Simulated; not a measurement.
An input for the program (CaF2 (Fluorite)):

```yaml
crystal:
  lattice:
    - [0.0, 2.731, 2.731]
    - [2.731, 0.0, 2.731]
    - [2.731, 2.731, 0.0]
  atoms:
    - { symbol: Ca, position: [0.0, 0.0, 0.0] }
    - { symbol: F, position: [0.25, 0.25, 0.25] }
    - { symbol: F, position: [0.75, 0.75, 0.75] }
kpoints:
  mp_grid: { grid: [6, 6, 6] }
hamiltonian:
  xc: pbe
scf:
  occupations: { method: fixed }
gw:
  n_empty_bands: 169
  ecut_chi: 150
  qp_bands: [v2, c2]
  qp_kpoints: band_edges
  screening: { model: contour_deformation }
```

```sh
dft run input.yaml --threads 3 --pin off --max-ram 92160MiB --backend cuda --events-out ev --progress --plain --runs-dir out --devices 1 --max-vram 13GiB  # rebuilt from the run's record
```

**Question.** Estimate wall time and host memory on 1 × NVIDIA H100 80GB HBM3 (shared by 6 runs) with 3 threads of AMD EPYC 7R13 (Zen 3), shared host.

It took 16 s; on shared hardware allow 8.1 s to 32 s. Peak host memory was 1.1 GiB. The sizes that set the cost: 821 plane waves a state, 16 irreducible k points, 181 bands summed, 169 plane waves in the screening and 7 SCF cycles.

The screening grows as filled bands × empty bands × pairs of k points, times the square of the screening basis for the matrix.

[Paths, hosts, dates, memory and timing lines, banners, echoed tables and standing remarks are left out of the program output.]

[Logs are printed without paths, hosts, clocks, repeated set-up lines and the standing remarks that a program may print on its own settings, such as how far it seeks lower states.]

[Runs of the session that timed out or met a known fault of the program may be left out.]

[Cells called generated may have been cut or substituted from an entry of the Crystallography Open Database or the Materials Project.]

[Hosts, paths, dates, database ids (printed as entryN), source tags and the programs' standing remarks are cut or masked in the printed files.]
